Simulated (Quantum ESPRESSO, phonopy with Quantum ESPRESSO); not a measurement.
# Grüneisen parameters and expansion of BeS (F-43m)

Which modes of BeS drive its thermal expansion?

Experimental results on record:
- heat capacity C_P per formula unit 34.2 J/mol/K and bulk modulus 105 GPa near room temperature (given in “High-Throughput Prediction of Finite-Temperature Properties using the Quasi-Harmonic Approximation”, 2016, arXiv:1603.06924)

Calculated with Quantum ESPRESSO 7.5; DFT LDA, scalar-relativistic, plane waves, PseudoDojo norm-conserving pseudopotentials.

Most raw output is cut from this account.

The database entry behind the starting cell differs from later determinations by our own check (0.1 to 0.3 % short, probably kX units), so it need not match the best structure at ambient conditions.

### 1. Set-up

It takes space group F-43m (No. 216, cubic). Conventional cell: a = 4.850 Å, b = 4.850 Å, c = 4.850 Å, α = 90.00°, β = 90.00°, γ = 90.00°. Nearest to Be lie 4 S at 2.10 Å. S has 4 Be at 2.10 Å nearest. Farther neighbours and most contacts between anions are not listed.

Structure file:

```cif
data_structure
_symmetry_space_group_name_H-M 'P 1'
_symmetry_Int_Tables_number 1
_cell_length_a 3.4295
_cell_length_b 3.4295
_cell_length_c 3.4295
_cell_angle_alpha 60.000
_cell_angle_beta 60.000
_cell_angle_gamma 60.000
_cell_volume 28.52
loop_
_atom_site_label
_atom_site_type_symbol
_atom_site_fract_x
_atom_site_fract_y
_atom_site_fract_z
_atom_site_occupancy
Be1 Be 0.00000 0.00000 0.00000 1
S2 S 0.25000 0.25000 0.25000 1
```

### 2. Probe on a coarse mesh

Before spending time, one coarse run tells the gap and the pressure of the starting cell.

Input file probe.in:

```
 &control
    calculation='scf',
    prefix='x',
    outdir='./tmp',
    pseudo_dir='./pseudo',
    tprnfor=.true.,
    tstress=.true.,
    verbosity='high',
 /
 &system
    ibrav=0,
    nat=2,
    ntyp=2,
    ecutwfc=88.0,
    occupations='smearing',
    smearing='gaussian',
    degauss=0.01,
 /
 &electrons
    conv_thr=1.0d-07,
    mixing_beta=0.7,
    electron_maxstep=100,
 /
ATOMIC_SPECIES
 Be      9.0122  Be.upf
 S      32.0600  S.upf
CELL_PARAMETERS angstrom
     0.000000000    2.425000000    2.425000000
     2.425000000    0.000000000    2.425000000
     2.425000000    2.425000000    0.000000000
ATOMIC_POSITIONS crystal
 Be     0.000000000   0.000000000   0.000000000
 S      0.250000000   0.250000000   0.250000000
K_POINTS automatic
 6 6 6 0 0 0
```

Run with:

```
> OMP_NUM_THREADS=1 mpirun -n 8 pw.x -nk 8 -in probe.in > probe.out
```

The job ended after 1.5 s (8 MPI ranks of Arm Neoverse V1, shared host; 11 s of CPU time).

A gap read on the k-mesh alone can miss the band edges.

Numbers from this step:

- volume per atom: 14.26 Å³
- pressure: -3.197 GPa
- gap on the k-mesh: 2.903 eV

The start is under -3.2 GPa at this level and looks like an insulator or semiconductor on this mesh.

### 3. Relaxation

The vibrations must be taken about the equilibrium of this functional, not about the starting cell, so the structure is relaxed.

Input file relax.in:

```
 &control
    calculation='vc-relax',
    prefix='x',
    outdir='./tmp',
    pseudo_dir='./pseudo',
    tprnfor=.true.,
    tstress=.true.,
    forc_conv_thr=2.0d-05,
    etot_conv_thr=1.0d-07,
    nstep=40,
 /
 &system
    ibrav=0,
    nat=2,
    ntyp=2,
    ecutwfc=88.0,
    occupations='fixed',
    nbnd=7,
 /
 &electrons
    conv_thr=1.0d-11,
    mixing_beta=0.7,
    electron_maxstep=100,
 /
 &ions
 /
 &cell
    press_conv_thr=0.1,
 /
ATOMIC_SPECIES
 Be      9.0122  Be.upf
 S      32.0600  S.upf
CELL_PARAMETERS angstrom
     0.000000000    2.425000000    2.425000000
     2.425000000    0.000000000    2.425000000
     2.425000000    2.425000000    0.000000000
ATOMIC_POSITIONS crystal
 Be     0.000000000   0.000000000   0.000000000
 S      0.250000000   0.250000000   0.250000000
K_POINTS automatic
 8 8 8 0 0 0
```

Run with:

```
> OMP_NUM_THREADS=1 mpirun -n 8 pw.x -nk 8 -in relax.in > relax.out
```

It took 8.6 s on 8 MPI ranks.

Step by step:

| step | energy less that of the first step (eV) | largest force (eV/Å) | volume (Å³) |
| --- | --- | --- | --- |
| 1 | 0.0000 | 0.0000 | 28.52 |
| 2 | -0.0073 | 0.0000 | 28.05 |
| 3 | -0.0098 | 0.0000 | 27.55 |
| 4 | -0.0098 | 0.0000 | 27.57 |
| 5 | -0.0098 | 0.0000 | 27.57 |
| 6 | -0.0098 | 0.0000 | 27.57 |

| conventional cell, symmetrised | before | after | change |
| --- | --- | --- | --- |
| a (Å) | 4.850 | 4.796 | -1.1 % |
| b (Å) | 4.850 | 4.796 | -1.1 % |
| c (Å) | 4.850 | 4.796 | -1.1 % |
| volume (Å³/atom) | 14.26 | 13.79 | -3.3 % |

Final coordinates:

```xyz
2
Lattice="0.0000 2.3979 2.3979 2.3979 0.0000 2.3979 2.3979 2.3979 0.0000" Properties=species:S:1:pos:R:3 pbc="T T T"
Be    0.0000    0.0000    0.0000
S     1.1989    1.1989    1.1989
```

Numbers from this step:

| Item | Value |
| --- | --- |
| volume per atom | 13.79 Å³ |
| pressure | -0.008 GPa |
| gap on the k-mesh | 2.831 eV |

After the last step pw.x solved the final cell once more on a basis chosen for it, which moves the energy without moving the atoms.

### 4. Self-consistent run

A tight ground state at this cell gives the energy of this member; its pressure is the stress at this cutoff, which can carry an offset from the finite basis.

Input file scf.in:

```
 &control
    calculation='scf',
    prefix='x',
    outdir='./tmp',
    pseudo_dir='./pseudo',
    tprnfor=.true.,
    tstress=.true.,
 /
 &system
    ibrav=0,
    nat=2,
    ntyp=2,
    ecutwfc=88.0,
    occupations='fixed',
    nbnd=7,
 /
 &electrons
    conv_thr=1.0d-12,
    mixing_beta=0.7,
    electron_maxstep=100,
 /
ATOMIC_SPECIES
 Be      9.0122  Be.upf
 S      32.0600  S.upf
CELL_PARAMETERS angstrom
     0.000000000    2.397874963    2.397874963
     2.397874963    0.000000000    2.397874963
     2.397874963    2.397874963    0.000000000
ATOMIC_POSITIONS crystal
 Be     0.000000000   0.000000000   0.000000000
 S      0.250000000   0.250000000   0.250000000
K_POINTS automatic
 8 8 8 0 0 0
```

Run with:

```
> OMP_NUM_THREADS=1 mpirun -n 8 pw.x -nk 8 -in scf.in > scf.out
```

Wall time 2.7 s (8 MPI ranks).

On a basis chosen for the relaxed cell the pressure is -0.008 GPa, small enough for phonons.

### 5. Zone-centre response

In a polar crystal the Born charges and ε∞ give the long-range dipole term that a finite supercell misses. They are those of this k-mesh and were not tested on a denser one; where the gap is small they converge slowly, and the LO modes with them.

Input file ph.in:

```
phonons
 &inputph
    prefix='x',
    outdir='./tmp',
    fildyn='x.dyn',
    tr2_ph=1.0d-18,
    epsil=.true.,
 /
0.000000000 0.000000000 0.000000000
```

scf.in is that of step 4.

Run with:

```
> OMP_NUM_THREADS=1 mpirun -n 8 ph.x -nk 8 -in ph.in > ph.out
```

Elapsed: 29 s, on 8 MPI ranks; 3.8 min of CPU time.

This step gave:

```
Γ frequencies : 2.54, 2.54, 2.54, 593.6, 593.6, 593.6 cm⁻¹ (negative: imaginary)
Γ symmetry    : T_2 G_15 P_4 I+R, T_2 G_15 P_4 I+R, T_2 G_15 P_4 I+R, T_2 G_15 P_4 I+R, T_2 G_15 P_4 I+R, T_2 G_15 P_4 I+R
```

ε∞:

```
5.47 0.00 0.00
0.00 5.47 0.00
0.00 0.00 5.47
```

Born charge (rows field, columns displacement), before the sum rule (e), principal values of the symmetric part by kind of site:

| atom | atoms with these values | low | middle | high | mean |
| --- | --- | --- | --- | --- | --- |
| Be1 | 1 | 1.54 | 1.54 | 1.54 | 1.54 |
| S2 | 1 | -1.55 | -1.55 | -1.55 | -1.55 |

In full for S2:

```
-1.55  0.00  0.00
 0.00 -1.55  0.00
 0.00  0.00 -1.55
```

The Born charges sum to zero within 0.0090 e; the rest is removed before use. Acoustic frequencies in this log differ from zero by the error of the sum rule, which ph.x does not impose.

### 6. Forces on a displaced cell

One atom (for the harmonic constants) or a pair of atoms (for the cubic ones) is moved by a few hundredths of an ångström; the forces on all atoms give a column of force constants. The threshold is tight because the forces are small.

System of this step: BeS. It takes space group Cm (No. 8, monoclinic). Conventional cell: a = 11.747 Å, b = 6.782 Å, c = 6.782 Å, α = 90.00°, β = 125.26°, γ = 90.00°. Nearest to Be lie 4 S at 2.08 to 2.09 Å. Nearest to Be lie 4 S at 2.06 to 2.08 Å. Nearest to Be lie 4 S at 2.08 Å. Nearest to Be lie 4 S at 2.08 Å. Farther neighbours and most contacts between anions are not listed.

Input file disp-00002.in:

```
 &control
    calculation='scf',
    prefix='x',
    outdir='./tmp',
    pseudo_dir='./pseudo',
    tprnfor=.true.,
    disk_io='none',
 /
 &system
    ibrav=0,
    nat=16,
    ntyp=2,
    ecutwfc=88.0,
    occupations='fixed',
    nbnd=42,
 /
 &electrons
    conv_thr=1.0d-11,
    mixing_beta=0.7,
    electron_maxstep=100,
 /
ATOMIC_SPECIES
 Be      9.0122  Be.upf
 S      32.0600  S.upf
CELL_PARAMETERS angstrom
     0.000000000    4.795749926    4.795749926
     4.795749926    0.000000000    4.795749926
     4.795749926    4.795749926    0.000000000
ATOMIC_POSITIONS crystal
 Be     0.000000000   0.000000000   0.000000000
 Be     0.500000000   0.000000000   0.000000000
 Be     0.000000000   0.500000000   0.000000000
 Be     0.500000000   0.500000000   0.000000000
 Be     0.000000000   0.000000000   0.500000000
 Be     0.500000000   0.000000000   0.500000000
 Be     0.000000000   0.500000000   0.500000000
 Be     0.500000000   0.500000000   0.500000000
 S      0.127948889   0.125000000   0.125000000
 S      0.625000000   0.125000000   0.125000000
 S      0.125000000   0.625000000   0.125000000
 S      0.625000000   0.625000000   0.125000000
 S      0.125000000   0.125000000   0.625000000
 S      0.625000000   0.125000000   0.625000000
 S      0.125000000   0.625000000   0.625000000
 S      0.625000000   0.625000000   0.625000000
K_POINTS automatic
 3 3 3 0 0 0
```

Run with:

```
> OMP_NUM_THREADS=1 mpirun -n 4 pw.x -nk 4 -in disp-00002.in > disp-00002.out
```

Run time: 1.7 min. Hardware: 4 MPI ranks.

This step gave:

```
gap on the k-mesh : 2.820 eV
```

Force by atom:

| atom | x (eV/Å) | y (eV/Å) | z (eV/Å) | size |
| --- | --- | --- | --- | --- |
| Be1 | 0.039 | 0.052 | 0.052 | 0.083 |
| Be2 | -0.045 | 0.056 | 0.056 | 0.091 |
| Be3 | 0.000 | 0.012 | 0.012 | 0.017 |
| Be4 | 0.000 | -0.001 | -0.001 | 0.001 |
| Be5 | 0.000 | 0.012 | 0.012 | 0.017 |
| Be6 | 0.000 | -0.001 | -0.001 | 0.001 |
| Be7 | 0.000 | 0.000 | 0.000 | 0.001 |
| Be8 | 0.000 | 0.000 | 0.000 | 0.001 |
| S9 | 0.006 | -0.175 | -0.175 | 0.248 |
| S10 | 0.000 | 0.029 | 0.029 | 0.041 |
| S11 | 0.015 | -0.004 | 0.014 | 0.021 |
| S12 | -0.015 | 0.014 | -0.004 | 0.021 |
| S13 | 0.015 | 0.014 | -0.004 | 0.021 |
| S14 | -0.015 | -0.004 | 0.014 | 0.021 |
| S15 | 0.000 | -0.002 | -0.002 | 0.002 |
| S16 | 0.000 | 0.000 | 0.000 | 0.000 |

At this level the gap is 2.82 eV on the k-mesh of the self-consistent run, which can miss the band edges.

### 7. Forces on a displaced cell

disp-00001.in, as its differences from disp-00002.in of step 6:

```diff
@@ -29,3 +29,3 @@
 ATOMIC_POSITIONS crystal
- Be     0.000000000   0.000000000   0.000000000
+ Be     0.002948889   0.000000000   0.000000000
  Be     0.500000000   0.000000000   0.000000000
@@ -37,3 +37,3 @@
  Be     0.500000000   0.500000000   0.500000000
- S      0.127948889   0.125000000   0.125000000
+ S      0.125000000   0.125000000   0.125000000
  S      0.625000000   0.125000000   0.125000000
```

Run with:

```
> OMP_NUM_THREADS=1 mpirun -n 4 pw.x -nk 4 -in disp-00001.in > disp-00001.out
```

Elapsed: 1.8 min, on 4 MPI ranks; 7.1 min of CPU time.

### 8. Lattice dynamics at this volume, V/V0 1

This step: DFT LDA, scalar-relativistic, plane waves, PseudoDojo norm-conserving pseudopotentials (phonopy with Quantum ESPRESSO 4.10.0 / 7.5).

Wall time 1.8 min (8 threads).

This step gave:

```
point group                              : -43m
highest frequency                        : 680.7 cm⁻¹
Debye temperature from the second moment : 851 K
lowest frequency on the path             : 0 cm⁻¹
zero-point energy                        : 0.1552 eV/cell
Γ frequencies                            : 0, 0, 0, 593.9, 593.9, 593.9 cm⁻¹ (negative: imaginary)
```

Phonopy, LO-TO term from ph.x's tensors. The phonon branches at the labelled points (cm⁻¹):

| point | branch 1 | branch 2 | branch 3 | branch 4 | branch 5 | branch 6 |
| --- | --- | --- | --- | --- | --- | --- |
| Γ | 0 | 0 | 0 | 594 | 594 | 681 |
| halfway | 155 | 155 | 264 | 570 | 570 | 679 |
| X | 229 | 229 | 377 | 542 | 542 | 675 |
| halfway | 225 | 251 | 370 | 545 | 548 | 665 |
| U | 212 | 288 | 353 | 554 | 564 | 639 |
| jump to K | 212 | 288 | 353 | 554 | 564 | 639 |
| halfway | 130 | 194 | 271 | 582 | 585 | 649 |
| Γ | 0 | 0 | 0 | 594 | 594 | 681 |
| halfway | 113 | 113 | 256 | 585 | 585 | 660 |
| L | 162 | 162 | 375 | 576 | 576 | 631 |
| halfway | 194 | 248 | 358 | 564 | 588 | 617 |
| W | 262 | 266 | 346 | 548 | 591 | 617 |
| halfway | 245 | 246 | 364 | 545 | 558 | 655 |
| X | 229 | 229 | 377 | 542 | 542 | 675 |

Harmonic. Thermo, by row:

| T (K) | F_vib (meV/atom) | S (J/mol-atom/K) | C_V (J/mol-atom/K) |
| --- | --- | --- | --- |
| 0 | 77.63 | 0 | 0 |
| 50 | 77.57 | 0.446 | 1.37 |
| 100 | 76.83 | 2.669 | 5.584 |
| 150 | 74.67 | 5.697 | 9.544 |
| 200 | 70.89 | 8.926 | 12.96 |
| 250 | 65.43 | 12.12 | 15.66 |
| 300 | 58.35 | 15.17 | 17.68 |
| 350 | 49.75 | 18.01 | 19.18 |
| 400 | 39.72 | 20.65 | 20.29 |
| 450 | 28.38 | 23.09 | 21.12 |
| 500 | 15.82 | 25.35 | 21.76 |
| 550 | 2.14 | 27.45 | 22.26 |
| 600 | -12.6 | 29.4 | 22.65 |
| 650 | -28.31 | 31.23 | 22.96 |
| 700 | -44.94 | 32.94 | 23.22 |
| 750 | -62.43 | 34.55 | 23.43 |
| 800 | -80.73 | 36.06 | 23.6 |
| 850 | -99.79 | 37.5 | 23.75 |
| 900 | -119.6 | 38.86 | 23.87 |
| 950 | -140.1 | 40.15 | 23.98 |
| 1000 | -161.2 | 41.38 | 24.07 |

The modes has structure finer than the step of the table below, so its rows give means over 25 cm⁻¹, whole bins alone (the curve runs from -10 to 711 cm⁻¹). Peaks (cm⁻¹: height): Be 579.6: 0.0493, 624.9: 0.0176; S 216.8: 0.0133, 348.3: 0.0227, 579.6: 0.0104.

Phonopy on the run's constants, 21x21x21 mesh, Gaussian sigma 5.2 cm⁻¹. Table of modes by wavenumber; means over each step; values in 1/cm⁻¹/cell:

| wavenumber (cm⁻¹) | Be | S |
| --- | --- | --- |
| 25 | 3.3e-5 | 1.2e-4 |
| 50 | 1.4e-4 | 5.0e-4 |
| 75 | 3.1e-4 | 0.00112 |
| 100 | 5.9e-4 | 0.00219 |
| 125 | 0.00103 | 0.00390 |
| 150 | 0.00186 | 0.00731 |
| 175 | 0.00291 | 0.0118 |
| 200 | 0.00300 | 0.0127 |
| 225 | 0.00273 | 0.0124 |
| 250 | 0.00172 | 0.00928 |
| 275 | 0.00138 | 0.00868 |
| 300 | 5.5e-4 | 0.00420 |
| 325 | 5.1e-4 | 0.00663 |
| 350 | 5.1e-4 | 0.0178 |
| 375 | 5.6e-5 | 0.00396 |
| 400 | 0 | 7.6e-6 |
| 425 | 0 | 0 |
| 450 | 0 | 0 |
| 475 | 0 | 0 |
| 500 | 0 | 0 |
| 525 | 3.1e-4 | 7.7e-5 |
| 550 | 0.0172 | 0.00408 |
| 575 | 0.0397 | 0.00849 |
| 600 | 0.0100 | 0.00167 |
| 625 | 0.0151 | 9.9e-4 |
| 650 | 0.0129 | 0.00106 |
| 675 | 0.00742 | 9.5e-4 |

No LO-TO term. Modes at Γ, with each element's share of the kinetic energy:

| mode | frequency (cm⁻¹) | symmetry | Be % | S % |
| --- | --- | --- | --- | --- |
| 1 | 0.0 | T2 | 22 | 78 |
| 2 | 0.0 | T2 | 22 | 78 |
| 3 | 0.0 | T2 | 22 | 78 |
| 4 | 593.9 | T2 | 78 | 22 |
| 5 | 593.9 | T2 | 78 | 22 |
| 6 | 593.9 | T2 | 78 | 22 |

Displacements in mode 6 (593.9 cm⁻¹), the largest set to 1:
```
Be1  1.00  0.00  0.00
S2  -0.28  0.00  0.00
```

No mode is imaginary beyond numerical noise along the path.

The time given is that of the 2 pw.x runs on displaced cells behind this step.

### 9. Self-consistent run, V/V0 1.015

This step: DFT LDA, scalar-relativistic, plane waves, PseudoDojo norm-conserving pseudopotentials (Quantum ESPRESSO 7.5).

System of this step: BeS. Symmetry: F-43m, No. 216, cubic system. The conventional cell has a = 4.820 Å, b = 4.820 Å, c = 4.820 Å, α = 90.00°, β = 90.00°, γ = 90.00°. Be has 4 S at 2.09 Å nearest. S has 4 Be at 2.09 Å nearest. Farther neighbours and most contacts between anions are not listed.

scf.in, as its differences from that of step 5:

```diff
@@ -25,5 +25,5 @@
 CELL_PARAMETERS angstrom
-     0.000000000    2.397874963    2.397874963
-     2.397874963    0.000000000    2.397874963
-     2.397874963    2.397874963    0.000000000
+     0.000000000    2.409804886    2.409804886
+     2.409804886    0.000000000    2.409804886
+     2.409804886    2.409804886    0.000000000
 ATOMIC_POSITIONS crystal
```

Run with:

```
> OMP_NUM_THREADS=1 mpirun -n 8 pw.x -nk 8 -in scf.in > scf.out
```

It took 2.8 s on 8 MPI ranks; 22 s of CPU time.

At this level the gap is 2.86 eV on the k-mesh of the self-consistent run, which can miss the band edges.

### 10. Zone-centre response

ph.in is that of step 5.

scf.in is that of step 9.

Run with:

```
> OMP_NUM_THREADS=1 mpirun -n 8 ph.x -nk 8 -in ph.in > ph.out
```

The job ended after 29 s (8 MPI ranks; 3.8 min of CPU time).

ε∞:

```
5.44 0.00 0.00
0.00 5.44 0.00
0.00 0.00 5.44
```

The Born charges sum to zero within 0.0088 e; the rest is removed before use. Acoustic frequencies in this log differ from zero by the error of the sum rule, which ph.x does not impose.

### 11. Forces on a displaced cell

System of this step: BeS. It takes space group Cm (No. 8, monoclinic). Conventional cell: a = 11.806 Å, b = 6.816 Å, c = 6.816 Å, α = 90.00°, β = 125.26°, γ = 90.00°. Be has 4 S at 2.07 to 2.10 Å nearest. Be has 4 S at 2.09 Å nearest. Nearest to Be lie 4 S at 2.09 Å. Be has 4 S at 2.09 Å nearest. Farther neighbours and most contacts between anions are not listed.

disp-00001.in, as its differences from that of step 7:

```diff
@@ -25,7 +25,7 @@
 CELL_PARAMETERS angstrom
-     0.000000000    4.795749926    4.795749926
-     4.795749926    0.000000000    4.795749926
-     4.795749926    4.795749926    0.000000000
+     0.000000000    4.819609771    4.819609771
+     4.819609771    0.000000000    4.819609771
+     4.819609771    4.819609771    0.000000000
 ATOMIC_POSITIONS crystal
- Be     0.002948889   0.000000000   0.000000000
+ Be     0.002934291   0.000000000   0.000000000
  Be     0.500000000   0.000000000   0.000000000
```

Run with:

```
> OMP_NUM_THREADS=1 mpirun -n 4 pw.x -nk 4 -in disp-00001.in > disp-00001.out
```

Elapsed: 1.9 min, on 4 MPI ranks.

### 12. Phonons, V/V0 1.015

This step: DFT LDA, scalar-relativistic, plane waves, PseudoDojo norm-conserving pseudopotentials (phonopy with Quantum ESPRESSO 4.10.0 / 7.5).

Elapsed: 1.9 min, on 8 threads.

No mode is imaginary beyond numerical noise along the path. The highest zone-centre mode (no LO–TO term) moved by -2.1 % for a volume change of +1.5 %.

The time given is that of the 2 pw.x runs on displaced cells behind this step.

### 13. Ground state at this cell, V/V0 0.985

This step: DFT LDA, scalar-relativistic, plane waves, PseudoDojo norm-conserving pseudopotentials (Quantum ESPRESSO 7.5).

System of this step: BeS. It takes space group F-43m (No. 216, cubic). The conventional cell has a = 4.772 Å, b = 4.772 Å, c = 4.772 Å, α = 90.00°, β = 90.00°, γ = 90.00°. Be has 4 S at 2.07 Å nearest. Nearest to S lie 4 Be at 2.07 Å. Farther neighbours and most contacts between anions are not listed.

scf.in, as its differences from that of step 10:

```diff
@@ -25,5 +25,5 @@
 CELL_PARAMETERS angstrom
-     0.000000000    2.409804886    2.409804886
-     2.409804886    0.000000000    2.409804886
-     2.409804886    2.409804886    0.000000000
+     0.000000000    2.385825137    2.385825137
+     2.385825137    0.000000000    2.385825137
+     2.385825137    2.385825137    0.000000000
 ATOMIC_POSITIONS crystal
```

Run with:

```
> OMP_NUM_THREADS=1 mpirun -n 8 pw.x -nk 8 -in scf.in > scf.out
```

Wall time 2.6 s (8 MPI ranks).

The run ends at a pressure of 1.58 GPa.

### 14. Born charges and dielectric tensor

ph.in is that of step 10.

scf.in is that of step 13.

Run with:

```
> OMP_NUM_THREADS=1 mpirun -n 8 ph.x -nk 8 -in ph.in > ph.out
```

It took 30 s on 8 MPI ranks.

The Born charges sum to zero within 0.0094 e; the rest is removed before use. Acoustic frequencies in this log differ from zero by the error of the sum rule, which ph.x does not impose.

### 15. Forces on a displaced cell

System of this step: BeS. The structure is monoclinic, space group Cm (No. 8). The conventional cell has a = 11.688 Å, b = 6.748 Å, c = 6.748 Å, α = 90.00°, β = 125.26°, γ = 90.00°. Nearest to Be lie 4 S at 2.05 to 2.08 Å. Nearest to Be lie 4 S at 2.07 Å. Be has 4 S at 2.07 Å nearest. Nearest to Be lie 4 S at 2.07 Å. Farther neighbours and most contacts between anions are not listed.

disp-00001.in, as its differences from that of step 11:

```diff
@@ -25,7 +25,7 @@
 CELL_PARAMETERS angstrom
-     0.000000000    4.819609771    4.819609771
-     4.819609771    0.000000000    4.819609771
-     4.819609771    4.819609771    0.000000000
+     0.000000000    4.771650273    4.771650273
+     4.771650273    0.000000000    4.771650273
+     4.771650273    4.771650273    0.000000000
 ATOMIC_POSITIONS crystal
- Be     0.002934291   0.000000000   0.000000000
+ Be     0.002963783   0.000000000   0.000000000
  Be     0.500000000   0.000000000   0.000000000
```

Run with:

```
> OMP_NUM_THREADS=1 mpirun -n 4 pw.x -nk 4 -in disp-00001.in > disp-00001.out
```

Wall time 1.9 min (4 MPI ranks); 7.8 min of CPU time.

### 16. Phonons, V/V0 0.985

This step: DFT LDA, scalar-relativistic, plane waves, PseudoDojo norm-conserving pseudopotentials (phonopy with Quantum ESPRESSO 4.10.0 / 7.5).

Run time: 1.9 min. Hardware: 8 threads; 15 min of CPU time.

No mode is imaginary beyond numerical noise along the path. The highest zone-centre mode (no LO–TO term) moved by +2.2 % for a volume change of -1.5 %.

The time given is that of the 2 pw.x runs on displaced cells behind this step.

(Continued in part 2 of 2.)

[Logs are printed without paths, hosts, clocks, repeated set-up lines and the standing remarks that a program may print on its own settings, such as how far it seeks lower states.]

[Hosts, paths, dates, database ids (printed as entryN), source tags and the programs' standing remarks are cut or masked in the printed files.]

[A step with changed settings may run another functional than the one named; its input shows which.]

[Of the runs on displaced cells, only some may be shown.]
